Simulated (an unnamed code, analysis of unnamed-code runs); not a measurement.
# The vacancy V_O (F centre) in Li2O (Fm-3m) at charge +1, part 2 of 2

How does the lattice of Li2O (Fm-3m) respond to V_O (F centre) at charge +1, and which states lie at the filling edge? The model is a cell of 108 host atoms with 1 O taken out.

unnamed code; plane-wave PAW DFT, PBE; relaxation and single points of a defect supercell at fixed charge in a uniform background.

So far: Set-up; Relaxing the atoms, PBE.

## 3. Levels and charges at this geometry

Level of this step: plane-wave PAW DFT, PBE; single point of a charged defect supercell on the structure relaxed with PBE (unnamed code).

This run also reports how far each state near the gap is spread, and the spin density at the nuclei.

The input, qp1_M1.point/input.yaml:

```yaml
crystal:
  checkpoint: "../qp1_M1.relax_smeared.run"
  host: checkpoint
total_charge: 1
basis:
  ecutwfc: 420
  xc_grid: 2
hamiltonian:
  xc: pbe
kpoints:
  mp_grid: { grid: [1, 1, 1] }
magnetization:
  spin_polarized: true
  initial_magnetization: 1
  spin_locking: { lock_magnetization: hard }
scf:
  occupations: { method: fermi_dirac, width: 0.01 }
  max_iter: 80
output:
  forces: true
  eigenvalues: true
  charged_corrections:
    epsilon: 2.92
    static_epsilon: 7.83
    defect_position: [0.666667, 0.333333, 0.5]
  eigenstates: { localisation: true }
  populations: true
  efg: {}
  band_densities: [{ bands: [v1, v1] }, { bands: [c1, c1] }]
  write_density: true
  write_potential: true
  volumetric_format: npy
checkpoint:
  read: "../qp1_M1.relax_smeared.run"
  write: "../qp1_M1.point.run"
  compress: false
  write_wavefunctions: false
  write_every: 100000
```

Command:

```sh
> dft run input.yaml --threads 4 --pin off --max-ram 7536MiB --backend cpu --events-out ev --progress --plain --runs-dir out
```

Numbers of over 12 decimals in the logs are rounded to 6 here.

Log:

```text
[...]
crystal.checkpoint: the structure is that of <dir>, a `relax` run, at its step 5: its result, under pbe at a charge of 1 e; 107 atoms read, 0 with a starting moment; crystal.structure_sha256 for this input is
[...]
Crystal: 107 atoms, lattice volume = 890.809 Å³
Basis set: ecut = 420 eV, 17457 PW (Γ), exchange–correlation on 144×144×180 points (8 copies of the dense FFT grid, shifted against one another)
Bands: 320, of which v1, the nominal top of the filled ones, is band 213 counted from 1 (212 counted from 0)
Symmetry: 1 space group operations
[...]
k-points: 1
[...]
Starting moments: Σ|m| = 1 μB on 107 of 107 sites; this step starts from the density that it was given
[...]
SCF iter   1: F=—  HF=-34708.772885 eV  |F-HF|=—  |Δ(HF+E_count)|=         —  Δρ=1.92e-6 (↑1.75e-6 ↓1.92e-6)  dr2=5.64e-8  dr2_m=4.15e-10  M=1.000 μB ∫|m|=1.026 μB  β_m=0.30  ethr=4.21e-11  ⟨swp⟩=3.0  Hψ=1493  notcnv=0
[...]
SCF iter   2: F=-34708.772886 eV  HF=-34708.772885 eV  |F-HF|=4.53e-8  |Δ(HF+E_count)|=   3.43e-8  Δρ=1.42e-6 (↑1.30e-6 ↓1.42e-6)  dr2=3.30e-8  dr2_m=2.36e-10  M=1.000 μB ∫|m|=1.026 μB  ethr=1.33e-11  ⟨swp⟩=5.0  Hψ=2334  notcnv=0
SCF 1 converged in 2 iterations: F = -34708.772886 eV  dr2 = 3.30e-8
[...]
SCF converged after 2 iterations
Magnetization: 1.0000 μB (213.0000 up, 212.0000 down)
Absolute magnetization: 1.0268 μB (∫|ρ↑−ρ↓|, with the PAW one-centre terms)
[...]
Per-site moments (μB) at R_I (Å): [(0.000242603, 0.824226), (2.0723872024260125e-5, 0.821415), (-4.850677762458806e-6, 0.814898), [... 104 left out ...]
Free energy (F): -34708.772886 eV
[...]
Internal energy: -34708.772886 eV  (E = F + TS)
E sigma→0 (E₀):  -34708.772886 eV
Fermi energy:    5.254819 (↑ 6.316984, ↓ 4.421669) eV
[...]
--- Forces (eV/Å), atoms counted from 1 ---
  atom   1  Li     0.00389118    -0.00010833    -0.00364366
  atom   2  Li    -0.00166473    -0.00116274     0.00182127
  [... 15 atoms left out ...]
  atom  18  O      0.00037923     0.00183718    -0.00037863
  [... 21 atoms left out ...]
  atom  40  Li     0.00039748     0.00218517    -0.00357939
  [... 2 atoms left out ...]
  atom  43  Li     0.00452588     0.00026984    -0.00340368
  [... 8 atoms left out ...]
  atom  52  Li     0.00069911     0.00302690    -0.00331195
  [... 3 atoms left out ...]
  atom  56  Li    -0.00123681    -0.00341169     0.00307138
  [... 19 atoms left out ...]
  atom  76  Li     0.00130406     0.00064083    -0.00099072
  [... 3 atoms left out ...]
  atom  80  Li    -0.00227489    -0.00095439     0.00185902
  [... 3 atoms left out ...]
  atom  84  O     -0.00098748    -0.00082017     0.00011850
  [... 4 atoms left out ...]
  atom  89  Li    -0.00120361    -0.00126682     0.00443273
  [... 2 atoms left out ...]
  atom  92  Li    -0.00133256    -0.00089734     0.00441473
  [... 15 atoms left out ...]
  max |Σ_I F_I| component: 1.20e-5 eV/Å
--- PAW observables at the nuclei: V_zz in 10²¹ V/m², potentials from the cell's mean, atoms counted from 1 ---
  [... 34 lines on atoms farther from the defect left out ...]
  atom  18  O  V_zz =    +0.226425   η = 0.3567   by run symmetry: allowed
            electrostatic potential = -619.146692 V   contact ρ = 2155.135028 e/Å³   contact ρ_s (e/Å³): all electrons +0.058174, valence +0.071527
  [... 42 lines on atoms farther from the defect left out ...]
  atom  40  Li V_zz =    +0.320603   η = 0.0155   by run symmetry: allowed
[...]
atom  43  Li V_zz =    +0.323438   η = 0.0035   by run symmetry: allowed
[...]
atom  52  Li V_zz =    +0.322692   η = 0.0054   by run symmetry: allowed
[...]
atom  56  Li V_zz =    +0.321908   η = 0.0045   by run symmetry: allowed
[...]
atom  76  Li V_zz =    +0.322128   η = 0.0047   by run symmetry: allowed
[...]
atom  80  Li V_zz =    +0.322062   η = 0.0050   by run symmetry: allowed
[...]
atom  84  O  V_zz =    +0.226145   η = 0.3285   by run symmetry: allowed
[...]
atom  89  Li V_zz =    +0.323363   η = 0.0012   by run symmetry: allowed
[...]
atom  92  Li V_zz =    +0.320569   η = 0.0148   by run symmetry: allowed
[...]
--- Charged-cell corrections in eV (Makov–Payne, q = +1.000 e, ε = 2.920 of the electrons, 7.830 with the ions) ---
[...]
E_corr1          = +0.728367  (monopole, q²α_M/2εL)
  F Makov-Payne    = n/a  (the rows are of the electrons' constant alone; dft place-levels tells what screens the charge)
[...]
--- Band table (eV) ---
[...]
--- Löwdin populations: 107 sites ---
  site symbol       q [e]    m [muB]
     0     Li      2.2765     0.0001
     1     Li      2.2753     0.0001
  [... 15 atoms left out ...]
    17      O      7.2847     0.0149
  [... 21 atoms left out ...]
    39     Li      2.3287     0.0798
  [... 2 atoms left out ...]
    42     Li      2.3176     0.0692
  [... 8 atoms left out ...]
    51     Li      2.3272     0.0779
  [... 3 atoms left out ...]
    55     Li      2.3275     0.0783
  [... 19 atoms left out ...]
    75     Li      2.3274     0.0781
  [... 3 atoms left out ...]
    79     Li      2.3275     0.0782
  [... 3 atoms left out ...]
    83      O      7.2848     0.0149
  [... 4 atoms left out ...]
    88     Li      2.3177     0.0692
  [... 2 atoms left out ...]
    91     Li      2.3287     0.0799
  [... 15 atoms left out ...]
  spilling = 0.013513 (of n_electrons = 425.000000)
--- Band densities, each state counted as filled ---
  window                                       electrons  max residual (eV)  cut levels
  bands: [v1, v1]                    1.000000 + 1.000000             2.4e-4           0
  bands: [c1, c1]                    1.000000 + 1.000000             4.0e-5           0
```

The job ended after 18 s (4 threads of Intel Xeon Platinum 8488C (Sapphire Rapids), shared host; peak memory 1.8 GiB; 66 s of CPU time).

From eigenstates.tsv, first k-point; energies on the run's zero. The participation number counts the atoms that a state is spread over, of 107; bands count from 0.

| spin | band | energy (eV) | occupation | participation | largest share on | share |
| --- | --- | --- | --- | --- | --- | --- |
| down | 206 | 2.589 | 1.00 | 28.1 | O87 | 0.09 |
| down | 207 | 2.599 | 1.00 | 23.1 | O36 | 0.07 |
| down | 208 | 2.600 | 1.00 | 23.4 | O54 | 0.06 |
| down | 209 | 2.817 | 1.00 | 39.7 | O3 | 0.04 |
| down | 210 | 2.833 | 1.00 | 32.3 | O3 | 0.05 |
| down | 211 | 2.834 | 1.00 | 32.3 | O3 | 0.05 |
| down | 212 | 6.002 | 0.00 | 13.7 | Li40 | 0.10 |
| down | 213 | 8.223 | 0.00 | 97.8 | Li41 | 0.02 |
| down | 214 | 8.414 | 0.00 | 67.3 | Li43 | 0.04 |
| down | 215 | 8.550 | 0.00 | 73.7 | Li43 | 0.04 |
| down | 216 | 8.672 | 0.00 | 55.4 | Li56 | 0.05 |
| up | 207 | 2.595 | 1.00 | 22.9 | O36 | 0.07 |
| up | 208 | 2.596 | 1.00 | 23.3 | O54 | 0.06 |
| up | 209 | 2.814 | 1.00 | 39.4 | O3 | 0.04 |
| up | 210 | 2.831 | 1.00 | 31.8 | O3 | 0.05 |
| up | 211 | 2.832 | 1.00 | 31.9 | O3 | 0.05 |
| up | 212 | 4.508 | 1.00 | 13.4 | Li40 | 0.10 |
| up | 213 | 8.126 | 0.00 | 29.4 | Li43 | 0.10 |
| up | 214 | 8.204 | 0.00 | 98.9 | Li41 | 0.02 |
| up | 215 | 8.297 | 0.00 | 29.4 | Li40 | 0.10 |
| up | 216 | 8.313 | 0.00 | 24.4 | Li52 | 0.09 |
| up | 217 | 8.664 | 0.00 | 82.4 | Li58 | 0.02 |

Under PBE at the zone centre alone, the highest filled state is spin up, spread over 13 of 107 atoms, and the lowest empty one, 1.49 eV above it, is spin down, spread over 14 of 107 atoms.

Valence electrons by atom (Löwdin), nearest atoms first, with the excess over far atoms of the same element, which can also hold differences between inequivalent host sites (the log counts sites from 0):

| atom | distance from the centre (Å) | electrons | excess |
| --- | --- | --- | --- |
| Li89 | 2.19 | 2.318 | 0.041 |
| Li43 | 2.19 | 2.318 | 0.041 |
| Li76 | 2.19 | 2.327 | 0.051 |
| Li80 | 2.19 | 2.327 | 0.051 |
| Li40 | 2.19 | 2.329 | 0.052 |
| Li92 | 2.19 | 2.329 | 0.052 |
| Li56 | 2.19 | 2.328 | 0.051 |
| Li52 | 2.20 | 2.327 | 0.051 |

The atoms' spheres hold 0.20 of the 1 μB, none over 0.02 μB.

Contact couplings A = (2/3) μ0 ge μB gN μN ρs / (2S h), for each element's most abundant magnetic isotope:

| atom | isotope | distance from the centre (Å) | contact spin density (e/Å³) | A (MHz) |
| --- | --- | --- | --- | --- |
| Li40 | 7Li | 2.19 | 0.0819 | 21.1 |
| Li92 | 7Li | 2.19 | 0.0818 | 21.1 |
| Li56 | 7Li | 2.19 | 0.0798 | 20.6 |
| Li80 | 7Li | 2.19 | 0.0798 | 20.5 |
| Li76 | 7Li | 2.19 | 0.0797 | 20.5 |
| Li52 | 7Li | 2.20 | 0.0793 | 20.4 |
| Li43 | 7Li | 2.19 | 0.0701 | 18.0 |
| Li89 | 7Li | 2.19 | 0.0701 | 18.0 |
| O69 | 17O | 3.27 | 0.0700 | -6.3 |
| O9 | 17O | 3.26 | 0.0700 | -6.3 |

Spin density in the ac plane at fractional y = 0.333, through the centre, with atoms of O within 0.45 Å of it.

Ten even steps from '0' (0.000 e/Å³) to '9' (0.068 e/Å³), each cell a mean:
```
0000000000000000000000000000
0000000000000000000000000000
0000000000000000000000000000
0000000000000000000000000000
0000000000000000000000000000
0000000011100000001100000000
0000000001310000002200000000
0000000000000000000000000000
0000000000000112221100000000
0000000000000235565421000000
0000000000000246788764200000
0000000001200135799986420012
0000000000100013689998631001
0000000000000001356777542000
0000000000000000013444421000
0000000000000000000111110000
0000000000000000001000000001
1000000000000000002200000013
1100000000000000001100000000
0000000000000000000000000000
0000000000000000000000000000
0000000000000000000000000000
0000000000000000000000000000
0000000000000000000000000000
```
Columns run along a (9.8 Å), rows up along c (13.1 Å). Atoms in or near the plane, at fractional coordinates: O at (0.00, 0.00), O at (0.00, 0.25), O at (0.00, 0.50), O at (0.00, 0.75), O at (0.33, 0.00), O at (0.33, 0.25), O at (0.33, 0.50), O at (0.33, 0.75), O at (0.67, 0.00), O at (0.67, 0.25), O at (0.67, 0.75).

Valence density in the ac plane at fractional y = 0.333, through the centre, with atoms of O within 0.45 Å of it. It is the smooth field of the valence electrons, not physical close to the nuclei.

Values in e/Å³, 13 rows by 16 columns, each cell a mean:
```
2.9 1.0 0.2 0.1 0.6 2.6 1.7 0.3 0.1 0.3 1.9 2.4 0.5 0.1 0.2 1.1
0.1 0.2 0.1 0.1 0.1 0.1 0.2 0.1 0.1 0.2 0.1 0.1 0.1 0.1 0.1 0.1
1.6 0.3 0.1 0.3 1.6 2.2 0.5 0.1 0.2 1.0 2.5 0.9 0.2 0.1 0.5 2.3
4.2 1.1 0.2 0.1 1.2 4.1 2.1 0.3 0.1 0.6 3.4 3.3 0.6 0.1 0.3 2.2
0.2 0.3 0.1 0.1 0.1 0.2 0.3 0.2 0.1 0.1 0.1 0.3 0.2 0.1 0.1 0.1
0.7 0.2 0.1 0.3 1.0 1.0 0.2 0.1 0.1 0.1 0.1 0.1 0.1 0.1 0.4 1.2
4.7 1.0 0.1 0.2 1.8 5.1 2.1 0.2 0.1 0.1 0.1 0.1 0.1 0.1 0.4 3.2
0.6 0.4 0.1 0.1 0.2 0.5 0.6 0.2 0.1 0.1 0.1 0.1 0.1 0.1 0.1 0.2
0.3 0.1 0.1 0.2 0.5 0.4 0.1 0.1 0.1 0.4 0.5 0.2 0.1 0.1 0.3 0.6
4.2 0.7 0.1 0.3 2.2 5.0 1.6 0.2 0.1 1.1 4.7 2.9 0.4 0.1 0.5 3.6
1.4 0.7 0.2 0.1 0.3 1.2 1.1 0.3 0.1 0.2 0.8 1.4 0.4 0.1 0.1 0.5
0.1 0.1 0.1 0.1 0.2 0.2 0.1 0.1 0.1 0.2 0.2 0.1 0.1 0.1 0.2 0.2
3.0 0.4 0.1 0.3 2.2 3.8 1.0 0.1 0.2 1.2 3.9 1.9 0.2 0.1 0.6 3.2
```
Columns run along a (9.8 Å), rows up along c (13.1 Å). Atoms in or near the plane, at fractional coordinates: O at (0.00, 0.00), O at (0.00, 0.25), O at (0.00, 0.50), O at (0.00, 0.75), O at (0.33, 0.00), O at (0.33, 0.25), O at (0.33, 0.50), O at (0.33, 0.75), O at (0.67, 0.00), O at (0.67, 0.25), O at (0.67, 0.75).

Electrostatic potential energy in the ac plane at fractional y = 0.333, through the centre, with atoms of O within 0.45 Å of it. With pseudopotentials it is smooth inside the atoms' cores, unlike the true potential.

Ten even steps from '0' (-37 eV) to '9' (7 eV), each cell a mean:
```
1179999961159999973038999984
8899987899899987899889997899
9999998899999998899999998889
9987899999988899999987899999
7998899856998899966898889975
0499999610279999820169999940
1179999961149999972038999984
8899988899889988899889998899
9999998899999999999999999889
9987899999988999999998899999
7998899856898999999999899975
0499999600279999999999999940
1179999961149999999999999984
8899987899899988899999998899
9999998899999998899999999889
9988999999988899999998899999
7998899856998899965898889965
0499999610279999820159999940
1179999961159999972138999984
8899987899899987899889998899
9999998899999998889999999889
9987899999987899999987899999
7998899856998899966898889975
0499999600279999820169999940
```
Columns run along a (9.8 Å; values clipped at the 3rd and 97th percentile), rows up along c (13.1 Å). Atoms in or near the plane, at fractional coordinates: O at (0.00, 0.00), O at (0.00, 0.25), O at (0.00, 0.50), O at (0.00, 0.75), O at (0.33, 0.00), O at (0.33, 0.25), O at (0.33, 0.50), O at (0.33, 0.75), O at (0.67, 0.00), O at (0.67, 0.25), O at (0.67, 0.75).

From the caveats of place-levels on the PBE run of this state at the zone centre alone, each cut to its opening words:

- charge +1 (1 μB): its only k-point is the zone centre, where a defect's energies can be off by tenths of an eV or more
- charge +1 (1 μB): its displacements don't fall off away from the defect: farther atoms stand 0.02 Å off the host's places
- charge +1 (1 μB): flagged: stability check not made

## 4. Results

```json
{
  "charge": "+1",
  "total moment": "1.00 μB, locked in the input",
  "energy gained in the first finished relaxation of this state as set up": "1.98 eV, from the randomly displaced start",
  "largest displacement from the ideal sites": "0.19 Å",
  "atoms nearest to the centre": "Li 2.19, Li 2.19, Li 2.19, Li 2.19, Li 2.19, Li 2.19, Li 2.19, Li 2.20 Å",
  "highest filled state at the first k-point": "spin up, spread over 13 of 107 atoms",
  "lowest empty state at the first k-point": "1.49 eV above it, spin down, spread over 14 of 107 atoms",
  "largest contact hyperfine coupling": "21 MHz (7Li, Li40)"
}
```

What this shows: At charge +1 the cell relaxes by 1.98 eV from its start (a figure that depends in part on that start) in its first finished relaxation; after the last one (PBE) atoms stand up to 0.19 Å from the ideal sites; at the first k-point the highest filled state is spread over 13 of 107 atoms and the lowest empty one lies 1.49 eV above it. place-levels (PBE) holds charge +1 at 1 μB. The energy fell by 1.985 eV from the randomly displaced start; against the sites as typed, Li52 ends farthest off, by 0.19 Å, once the mean shift is taken out. Against a neutral run at the same places, place-levels reads the difference in charge as narrow (0.88 Å where it is widest against the cell, wide from 1.39 Å); the carrier so read can be that of either run. Keep in mind: sampling at the zone centre alone can move energies of charged and open-shell states by tenths of an eV or more in cells of this size; PBE makes the gap too small and tends to spread out bound carriers.

[Logs are printed without paths, hosts, clocks, repeated set-up lines and the standing remarks that a program may print on its own settings, such as how far it seeks lower states.]

[Hosts, paths, dates, database ids (printed as entryN), source tags and the programs' standing remarks are cut or masked in the printed files.]

[A defect's name tells the site on which it was built; relaxed atoms can leave that site.]

[For some hosts the program warned that the k-mesh of the response run may be too coarse for force constants and the static dielectric constant; such warnings are not shown here.]
